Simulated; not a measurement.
# Surface bands of W(110), 15 layers

Aim: the slab bands of W(110), 15 layers, with their weight on the outer layers.

Calculated with an electronic-structure code; plane-wave DFT, PBEsol, built-in PAW, in the first sound run; inputs show where later runs differ.

Experimental background.

“Anisotropic work function of elemental crystals” (2019, arxiv:1902.07811) quotes from earlier work for W (clean (110) face, a compiled value): work function (clean (110) face, a compiled value) 5.25 eV.

**1. Starting point**

The cell holds 15 atoms: 15 W. Cell: a = 2.737 Å, b = 2.737 Å, c = 49.282 Å, α = 90.0°, β = 90.0°, γ = 70.5°. Vacuum lies along c.

**2. Relaxing the slab**

The structure is relaxed first, because levels and dipoles at a surface follow the positions of the outer atoms.

File input.yaml:

```yaml
crystal:
  lattice:
    - [2.2344574285, -1.58, 0.0]
    - [2.2344574285, 1.58, 0.0]
    - [0.0, 0.0, 49.2824039997]
  atoms:
    - { symbol: W, position: [0.0, 0.0, 0.1826209614] }
    - { symbol: W, position: [0.5, 0.5, 0.2279608241] }
    - { symbol: W, position: [0.0, 0.0, 0.2733006867] }
    - { symbol: W, position: [0.5, 0.5, 0.3186405494] }
    - { symbol: W, position: [0.0, 0.0, 0.363980412] }
    - { symbol: W, position: [0.5, 0.5, 0.4093202747] }
    - { symbol: W, position: [0.0, 0.0, 0.4546601373] }
    - { symbol: W, position: [0.5, 0.5, 0.5] }
    - { symbol: W, position: [0.0, 0.0, 0.5453398627] }
    - { symbol: W, position: [0.5, 0.5, 0.5906797253] }
    - { symbol: W, position: [0.0, 0.0, 0.636019588] }
    - { symbol: W, position: [0.5, 0.5, 0.6813594506] }
    - { symbol: W, position: [0.0, 0.0, 0.7266993133] }
    - { symbol: W, position: [0.5, 0.5, 0.7720391759] }
    - { symbol: W, position: [0.0, 0.0, 0.8173790386] }
kpoints:
  mp_grid: { grid: [16, 16, 1] }
hamiltonian:
  xc: pbesol
scf:
  occupations: { method: fermi_dirac, width: 0.1 }
  convergence: { dr2_threshold: 1.0e-08 }
efield:
  axis: 3
  dipole_correction: true
  ramp_position: 0.97
  ramp_width: 0.06
relax:
  f_tol: 0.01
  max_steps: 60
  constraints: [{ sites: [3, 4, 5, 6, 7, 8, 9, 10, 11] }]
output:
  write_potential: true
  write_density: true
  volumetric_format: npy
```

The run is started by

```
$ dft run input.yaml --threads 4 --pin off --max-ram 12288MiB --backend cpu --events-out ev --progress --plain --runs-dir out
```

Numbers of over 12 decimals in the logs are rounded to 6 here.

The log of the run:

```text
Engine: dft, aarch64-unknown-linux-gnu
Pseudopotentials: kind: paw
Pseudopotential: W, paw, valence charge 14, recommended cutoff 420 eV (normal), W.paw
Functional definition: PBEsol
  exchange = pbesol_x
  correlation = pbesol_c
Crystal: 15 atoms, lattice volume = 347.977 Å³
Basis set: ecut = 420 eV, 6923 PW (Γ), exchange–correlation on 40×40×720 points (8 copies of the dense FFT grid, shifted against one another)
Bands: 126, of which v1, the nominal top of the filled ones, is band 105 counted from 1 (104 counted from 0)
Symmetry: 4 space group operations
k-points: 73 of 256
Non-local potential: W, projectors of the file, l = 0: 3, l = 1: 2, l = 2: 2, l = 3: 1
PAW form: soft (Blöchl's): semilocal exchange-correlation on the pseudo side does not see the compensation charge
PAW frozen core: W, regenerated for the run's functional, and the local potential with it (the file was generated under x = pbe(κ = 0.804, μ = 0.219515), c = pbe(β = 0.066725))
PAW one-centre angular grid: W, 590 points (default); XC on 64 Gauss nodes
Initial density: superposition of atomic densities (neutral atoms: chi_scale 0, normalization atom), corrected by the library's trained network
Initial wavefunctions: pseudopotential atomic-orbital guess
Functional: x = pbesol(κ = 0.804, μ = 0.123457), c = pbesol(β = 0.046)
SCF iter   1: F=—  HF=-153845.505744 eV  |F-HF|=—  |Δ(HF+E_count)|=         —  Δρ=6.05e-3  dr2=9.06e0  ethr=1.77e-3  p=0.000 e·Å  D=3.01e-13 V/Å  ΔV_dip=-0.00 eV  dr2_dipole=2.09e-8  V_vac-E_F(+/−)=5.03/5.03 eV  ⟨swp⟩=7.1  Hψ=85370  notcnv=0  defer=399
efield: sawtooth ramp at fractional position 0.9700 (set: `efield.ramp_position`, or a place that a band, a saddle search or an elastic batch's reference lends), width 0.0600; the density the first Hamiltonian is built on has a dipole p = 0.000 e·Å; the dipole correction subtracts the counter field D = 3.01e-13 V/Å, which shifts the + side's vacuum level by -0.00 eV against the − side's; the planar-averaged density in the ramp window peaks in size at 3.1e-5 e/Å³
automatic band count: the SCF goes on with 147 bands, as 126 were too few: the levels above may hold too much charge
preconditioner: auto → LDOS  [metal: Δε(μ)=0.012 eV  Ē_g=6.390 eV  σ=0.100 eV  W_gap=0.03  n_scr=74 (ndim 8)  ℏωp=18.9 eV  f_vac=0.292  D(μ)=7.79/eV (n_scr^D=30)  β→1.0]
SCF iter   2: F=—  HF=-153845.425355 eV  |F-HF|=—  |Δ(HF+E_count)|=   8.04e-2  Δρ=2.12e-3  dr2=1.59e-1  ethr=1.77e-3  p=0.000 e·Å  D=6.26e-6 V/Å  ΔV_dip=-0.00 eV  dr2_dipole=1.02e-6  V_vac-E_F(+/−)=5.02/5.02 eV  ⟨swp⟩=1.3  Hψ=12485  notcnv=0  defer=446
SCF iter   3: F=—  HF=-153845.415788 eV  |F-HF|=—  |Δ(HF+E_count)|=   9.57e-3  Δρ=5.97e-4  dr2=7.32e-3  ethr=7.58e-5  p=0.000 e·Å  D=2.31e-6 V/Å  ΔV_dip=-0.00 eV  dr2_dipole=9.04e-9  V_vac-E_F(+/−)=5.01/5.01 eV  ⟨swp⟩=2.0  Hψ=13063  notcnv=0  defer=556
SCF iter   4: F=—  HF=-153845.415063 eV  |F-HF|=—  |Δ(HF+E_count)|=   7.25e-4  Δρ=1.24e-4  dr2=1.79e-4  ethr=3.48e-6  p=0.000 e·Å  D=1.43e-6 V/Å  ΔV_dip=-0.00 eV  dr2_dipole=1.12e-10  V_vac-E_F(+/−)=5.01/5.01 eV  ⟨swp⟩=2.3  Hψ=13800  notcnv=0  defer=556
SCF iter   5: F=—  HF=-153845.415040 eV  |F-HF|=—  |Δ(HF+E_count)|=   2.31e-5  Δρ=4.62e-5  dr2=1.00e-5  ethr=8.54e-8  p=0.000 e·Å  D=9.49e-7 V/Å  ΔV_dip=-0.00 eV  dr2_dipole=6.86e-11  V_vac-E_F(+/−)=5.01/5.01 eV  ⟨swp⟩=3.0  Hψ=16802  notcnv=0  defer=556
SCF iter   6: F=—  HF=-153845.415221 eV  |F-HF|=—  |Δ(HF+E_count)|=   1.81e-4  Δρ=1.37e-5  dr2=1.75e-6  ethr=4.78e-9  p=0.000 e·Å  D=3.91e-7 V/Å  ΔV_dip=-0.00 eV  dr2_dipole=5.95e-11  V_vac-E_F(+/−)=5.01/5.01 eV  ⟨swp⟩=2.8  Hψ=15753  notcnv=0  defer=506
SCF iter   7: F=—  HF=-153845.415222 eV  |F-HF|=—  |Δ(HF+E_count)|=   6.63e-7  Δρ=4.27e-6  dr2=2.17e-7  ethr=8.35e-10  p=0.000 e·Å  D=1.59e-7 V/Å  ΔV_dip=-0.00 eV  dr2_dipole=7.40e-12  V_vac-E_F(+/−)=5.00/5.00 eV  ⟨swp⟩=3.0  Hψ=14861  notcnv=0  defer=497
SCF iter   8: F=—  HF=-153845.415222 eV  |F-HF|=—  |Δ(HF+E_count)|=   1.02e-7  Δρ=1.45e-6  dr2=2.10e-8  ethr=1.03e-10  p=0.000 e·Å  D=7.03e-8 V/Å  ΔV_dip=-0.00 eV  dr2_dipole=4.51e-14  V_vac-E_F(+/−)=5.00/5.00 eV  ⟨swp⟩=2.7  Hψ=15843  notcnv=0  defer=495
SCF iter   9: F=-153845.415222 eV  HF=-153845.415222 eV  |F-HF|=2.39e-9  |Δ(HF+E_count)|=   7.54e-9  Δρ=4.28e-7  dr2=1.35e-9  ethr=4.76e-12  p=0.000 e·Å  D=3.85e-8 V/Å  ΔV_dip=-0.00 eV  dr2_dipole=6.56e-13  V_vac-E_F(+/−)=5.00/5.00 eV  ⟨swp⟩=11.0  Hψ=67879  notcnv=0
SCF 1 converged in 9 iterations: F = -153845.415222 eV  dr2 = 1.35e-9
  greatest PAW one-centre occupation: 1.000 electrons in one spin orbital (limit 2), on the W atom at site 0 (counted from 0), in its partial waves of l = 0
relax step   1: F+E_penalty+E_count = -153845.41522219 eV  Δ(F+E_penalty+E_count) = +0.000e0 eV  max|allowed force component| = 7.499e-1 eV/Å  Δτ_max = 0.0000 Å  (9 SCF iters, accepted)
Bands: 147, of which v1, the nominal top of the filled ones, is band 105 counted from 1 (104 counted from 0)
Initial density: handed on by an earlier stage of this run
Initial wavefunctions: those handed on with the density
iter 1 solved again at ethr=9.41e-4 eV; its pass at ethr=3.10e-3 eV (dr2=1.98e0 eV) is discarded
SCF iter   1: F=—  HF=-153845.504180 eV  |F-HF|=—  |Δ(HF+E_count)|=         —  Δρ=1.18e-2  dr2=2.13e0  ethr=9.41e-4  p=0.000 e·Å  D=3.85e-8 V/Å  ΔV_dip=-0.00 eV  dr2_dipole=7.94e-11  V_vac-E_F(+/−)=5.03/5.03 eV  ⟨swp⟩=1.8  Hψ=38287  notcnv=0  defer=783
efield: sawtooth ramp at fractional position 0.9700 (set: `efield.ramp_position`, or a place that a band, a saddle search or an elastic batch's reference lends), width 0.0600; the density the first Hamiltonian is built on has a dipole p = 0.000 e·Å; the dipole correction subtracts the counter field D = 3.85e-8 V/Å, which shifts the + side's vacuum level by -0.00 eV against the − side's; the planar-averaged density in the ramp window peaks in size at 2.0e-6 e/Å³
eigensolver tolerance schedule calibrated: the retry pair's looser diagonalisation under-reported the residual by θ = 0.07 (0.14/decade); ethr = c·dr2/N_el runs at the constant in force after the calibration composes with the one it found (an armed cap, an earlier calibration), c = 5.3e-2
preconditioner: auto → LDOS  [metal: Δε(μ)=0.009 eV  Ē_g=6.501 eV  σ=0.100 eV  W_gap=0.02  n_scr=74 (ndim 8)  ℏωp=18.9 eV  f_vac=0.301  D(μ)=7.37/eV (n_scr^D=30)  β→1.0]
SCF iter   2: F=—  HF=-153845.464489 eV  |F-HF|=—  |Δ(HF+E_count)|=   3.97e-2  Δρ=8.24e-3  dr2=1.24e0  ethr=5.32e-4  p=-0.000 e·Å  D=-8.86e-7 V/Å  ΔV_dip=0.00 eV  dr2_dipole=8.95e-12  V_vac-E_F(+/−)=4.57/4.57 eV  ⟨swp⟩=3.6  Hψ=23051  notcnv=0  defer=793
[...]
relax step   3: F+E_penalty+E_count = -153845.48113322 eV  Δ(F+E_penalty+E_count) = -6.591e-2 eV  max|allowed force component| = 2.620e-1 eV/Å  Δτ_max = 0.0973 Å  (10 SCF iters, accepted)
[...]
relax step   4: F+E_penalty+E_count = -153845.48486598 eV  Δ(F+E_penalty+E_count) = -3.733e-3 eV  max|allowed force component| = 6.034e-2 eV/Å  Δτ_max = 0.0322 Å  (8 SCF iters, accepted)
SCF iter   1: F=—  HF=-153845.486365 eV  |F-HF|=—  |Δ(HF+E_count)|=         —  Δρ=1.09e-3  dr2=3.55e-2  ethr=2.68e-4  p=0.000 e·Å  D=2.00e-8 V/Å  ΔV_dip=-0.00 eV  dr2_dipole=7.67e-12  V_vac-E_F(+/−)=4.90/4.90 eV  ⟨swp⟩=2.2  Hψ=15568  notcnv=0  defer=843
efield: sawtooth ramp at fractional position 0.9700 (set: `efield.ramp_position`, or a place that a band, a saddle search or an elastic batch's reference lends), width 0.0600; the density the first Hamiltonian is built on has a dipole p = 0.000 e·Å; the dipole correction subtracts the counter field D = 2.00e-8 V/Å, which shifts the + side's vacuum level by -0.00 eV against the − side's; the planar-averaged density in the ramp window peaks in size at 2.3e-6 e/Å³
preconditioner: auto → LDOS  [metal: Δε(μ)=0.012 eV  Ē_g=6.432 eV  σ=0.100 eV  W_gap=0.03  n_scr=74 (ndim 8)  ℏωp=18.9 eV  f_vac=0.297  D(μ)=7.96/eV (n_scr^D=30)  β→1.0]
SCF iter   2: F=—  HF=-153845.485661 eV  |F-HF|=—  |Δ(HF+E_count)|=   7.04e-4  Δρ=2.48e-4  dr2=9.75e-4  ethr=1.69e-5  p=0.000 e·Å  D=8.56e-9 V/Å  ΔV_dip=-0.00 eV  dr2_dipole=2.30e-12  V_vac-E_F(+/−)=4.90/4.90 eV  ⟨swp⟩=1.7  Hψ=12813  notcnv=0  defer=842
SCF iter   3: F=—  HF=-153845.485522 eV  |F-HF|=—  |Δ(HF+E_count)|=   1.39e-4  Δρ=1.01e-4  dr2=1.39e-4  ethr=4.64e-7  p=0.000 e·Å  D=5.94e-11 V/Å  ΔV_dip=-0.00 eV  dr2_dipole=5.37e-13  V_vac-E_F(+/−)=4.90/4.90 eV  ⟨swp⟩=3.2  Hψ=15787  notcnv=0  defer=842
SCF iter   4: F=—  HF=-153845.485505 eV  |F-HF|=—  |Δ(HF+E_count)|=   1.70e-5  Δρ=1.95e-5  dr2=3.82e-6  ethr=6.62e-8  p=-0.000 e·Å  D=-3.19e-8 V/Å  ΔV_dip=0.00 eV  dr2_dipole=7.01e-13  V_vac-E_F(+/−)=4.90/4.90 eV  ⟨swp⟩=2.6  Hψ=14480  notcnv=0  defer=842
SCF iter   5: F=—  HF=-153845.485698 eV  |F-HF|=—  |Δ(HF+E_count)|=   1.94e-4  Δρ=7.57e-6  dr2=4.52e-7  ethr=1.82e-9  p=-0.000 e·Å  D=-3.48e-8 V/Å  ΔV_dip=0.00 eV  dr2_dipole=1.09e-12  V_vac-E_F(+/−)=4.90/4.90 eV  ⟨swp⟩=3.0  Hψ=18148  notcnv=0  defer=842
SCF iter   6: F=—  HF=-153845.485699 eV  |F-HF|=—  |Δ(HF+E_count)|=   1.01e-7  Δρ=3.43e-6  dr2=1.19e-7  ethr=2.15e-10  p=-0.000 e·Å  D=-2.63e-8 V/Å  ΔV_dip=0.00 eV  dr2_dipole=1.26e-13  V_vac-E_F(+/−)=4.90/4.90 eV  ⟨swp⟩=2.5  Hψ=14653  notcnv=0  defer=842
SCF iter   7: F=—  HF=-153845.485699 eV  |F-HF|=—  |Δ(HF+E_count)|=   4.41e-8  Δρ=1.44e-6  dr2=2.18e-8  ethr=5.69e-11  p=-0.000 e·Å  D=-1.39e-8 V/Å  ΔV_dip=0.00 eV  dr2_dipole=9.99e-13  V_vac-E_F(+/−)=4.90/4.90 eV  ⟨swp⟩=2.6  Hψ=15062  notcnv=0  defer=842
SCF iter   8: F=-153845.485699 eV  HF=-153845.485699 eV  |F-HF|=9.02e-10  |Δ(HF+E_count)|=   8.56e-9  Δρ=3.62e-7  dr2=2.40e-9  ethr=4.76e-12  p=-0.000 e·Å  D=-5.81e-9 V/Å  ΔV_dip=0.00 eV  dr2_dipole=3.40e-14  V_vac-E_F(+/−)=4.90/4.90 eV  ⟨swp⟩=11.0  Hψ=66949  notcnv=0
SCF 5 converged in 8 iterations: F = -153845.485699 eV  dr2 = 2.40e-9
relax step   5: F+E_penalty+E_count = -153845.48569863 eV  Δ(F+E_penalty+E_count) = -8.326e-4 eV  max|allowed force component| = 2.705e-4 eV/Å  Δτ_max = 0.0133 Å  (8 SCF iters, accepted)
NSCF: frozen V_eff on 73 k-points
the band table was solved once a step of the walk had ended and its energy, with any forces and stress, was formed, with the checks that follow a solve (51966 applications of the Hamiltonian). They found nothing against the state; the energy, forces and stress were not computed again (output.eigenvalues in the input reference)
WARN: The output density's exchange-correlation potential varies sharply where the density is thin. Do not read a vacuum level from v_tot or v_xc, or from such a field of the output density. On a cell that repeats whose density bears no net charge and no dipole along the vacuum's axis use v_es (v_loc + v_h of the components); under efield.dipole_correction with no amplitude use v_es + v_field, which holds any externa [...]
SCF converged after 8 iterations
Free energy (F): -153845.485699 eV
Harris-Foulkes:  -153845.485699 eV  (|F-HF|=9.02e-10)
Internal energy: -153845.221607 eV  (E = F + TS)
E sigma→0 (E₀):  -153845.353653 eV
Entropy (-TS):   -0.264092 eV (-17.606 meV/atom)
Fermi energy:    13.815472 eV
Dipole field:    D = -0.000000 V/Å  (p = -0.000000 e·Å, saw-weighted, corrected)
Work function:   Φ+ = 4.8987 eV   Φ− = 4.8987 eV
Levels:          The Fermi level and band energies are counted from a zero that moves with the ramp; work functions are not
--- Per-component energies (eV) ---
  E_band       = -3058.487178
  E_kinetic    = 6751.552110
  E_local      = -491882.512946  (includes V_loc(G=0)·N_el)
  E_nonlocal   = 48.589073
  E_hartree    = 243753.668217
  E_xc         = -3975.840517
  E_vxc        = -3576.313322  (∫ρ·V_xc dr)
  E_paw        = -126541.219714  (= ΣΔE_a)
  E_vpaw       = -1907.117117  (= ΣTr[D̂ρ^β])
  E_aug_tail   = -0.000892  (compensation charges beyond the density's cutoff)
  E_efield     = 0.000000  (sawtooth field / dipole correction)
  E_vefield    = 0.000000  (∫n·V_field dr)
  E_ewald      = 217997.216179
  E_core_change = 3.326883  (= ΣΔE_core)
  E_smearing   = -0.264092  (= −TS)
  E_closure    = -0.000000  (closes the sum)
  Σ components = -153845.485699   (vs F -153845.485699, Δ=0.00e0)
--- Forces (eV/Å), atoms counted from 1 ---
  atom   1  W     -0.00000000     0.00000000    -0.00021492
  atom   2  W      0.00000000     0.00000000    -0.00027007
  atom   3  W      0.00000000     0.00000000     0.00025743
  atom   4  W      0.00000000     0.00000000     0.06629554
  atom   5  W     -0.00000000     0.00000000     0.03894769
  atom   6  W      0.00000000     0.00000000    -0.02641719
  atom   7  W      0.00000000    -0.00000000     0.00642125
  atom   8  W      0.00000000     0.00000000     0.00000031
  atom   9  W      0.00000000    -0.00000000    -0.00642173
  atom  10  W      0.00000000    -0.00000000     0.02641741
  atom  11  W     -0.00000000     0.00000000    -0.03894767
  atom  12  W     -0.00000000     0.00000000    -0.06629557
  atom  13  W      0.00000000    -0.00000000    -0.00025723
  atom  14  W      0.00000000     0.00000000     0.00027045
  atom  15  W      0.00000000    -0.00000000     0.00021423
  max |Σ_I F_I| component: 8.55e-8 eV/Å
--- Band table (eV; the first three rows and the last of 73) ---
  k-point 0: bands = [... 101 lower, 12.6352, 12.7032, 12.9183, 12.9762, 13.2429, 13.5125, 13.6598, 14.0278, ... 38 higher]
  k-point 1: bands = [... 101 lower, 12.7499, 12.7768, 12.8879, 13.1026, 13.2669, 13.4270, 13.7445, 13.8508, ... 38 higher]
  k-point 2: bands = [... 101 lower, 12.7184, 13.0844, 13.1181, 13.1811, 13.2468, 13.4518, 13.5349, 13.6239, ... 38 higher]
  k-point 72: bands = [... 101 lower, 14.3123, 14.5630, 14.8413, 14.8561, 15.0947, 15.3009, 15.3410, 15.3496, ... 38 higher]
--- Relaxed structure (5 steps of the walk, 4 accepted, 0 SCFs on fresh bases) ---
  F+E_penalty+E_count = -153845.48569863 eV   max|allowed force component| = 2.705e-4 eV/Å
  atoms:
    - { symbol: W, position: [0, 0, 0.184645] }
    - { symbol: W, position: [0.5, 0.5, 0.228181] }
    - { symbol: W, position: [0, 0, 0.273502] }
    - { symbol: W, position: [0.5, 0.5, 0.3186405494] }
    - { symbol: W, position: [0.0, 0.0, 0.363980412] }
    - { symbol: W, position: [0.5, 0.5, 0.4093202747] }
    - { symbol: W, position: [0.0, 0.0, 0.4546601373] }
    - { symbol: W, position: [0.5, 0.5, 0.5] }
    - { symbol: W, position: [0.0, 0.0, 0.5453398627] }
    - { symbol: W, position: [0.5, 0.5, 0.5906797253] }
    - { symbol: W, position: [0.0, 0.0, 0.636019588] }
    - { symbol: W, position: [0.5, 0.5, 0.681359] }
    - { symbol: W, position: [0, 0, 0.726498] }
    - { symbol: W, position: [0.5, 0.5, 0.771819] }
    - { symbol: W, position: [0, 0, 0.815355] }
```

The job ended after 12 min (4 threads of Arm Neoverse V1, shared host; peak memory 3.1 GiB).

The steps of the relaxation:

```tsv
step	energy less that of the first step (eV)	largest force component (eV/Å)
1	0.0000	0.7499
2	0.1267	1.6122
3	-0.0659	0.2620
4	-0.0696	0.0603
5	-0.0705	0.0003
```

Relaxation step 2 was tried and not accepted.

The run keeps the 4 symmetry operations that it works with, so distortions that break them were not tested.

The atoms that moved most (Å):

```tsv
atom	dx	dy	dz	length
W1	0.000	0.000	0.100	0.100
W15	0.000	0.000	-0.100	0.100
W2	0.000	0.000	0.011	0.011
W14	0.000	0.000	-0.011	0.011
W3	0.000	0.000	0.010	0.010
W13	0.000	0.000	-0.010	0.010
```

Numbers from this step:

```yaml
energy_at_zero_smearing: -153845.3537 eV
work_function_upper_face: 4.899 eV
```

The relaxation took 5 steps and lowered the energy by 0.070 eV; the largest force on the free atoms ends at 2.7e-4 eV/Å.

The work function of the upper face is 4.90 eV.

[end of part 1 of 3]

[Logs are printed without paths, hosts, clocks, repeated set-up lines and the standing remarks that a program may print on its own settings, such as how far it seeks lower states.]

[Hosts, paths, dates, database ids (printed as entryN), source tags and the programs' standing remarks are cut or masked in the printed files.]

[Maps of the electrostatic potential energy from the program leave out the sawtooth potential of an applied field or a dipole correction, so their vacuum need not be flat; planar profiles and work functions include it.]
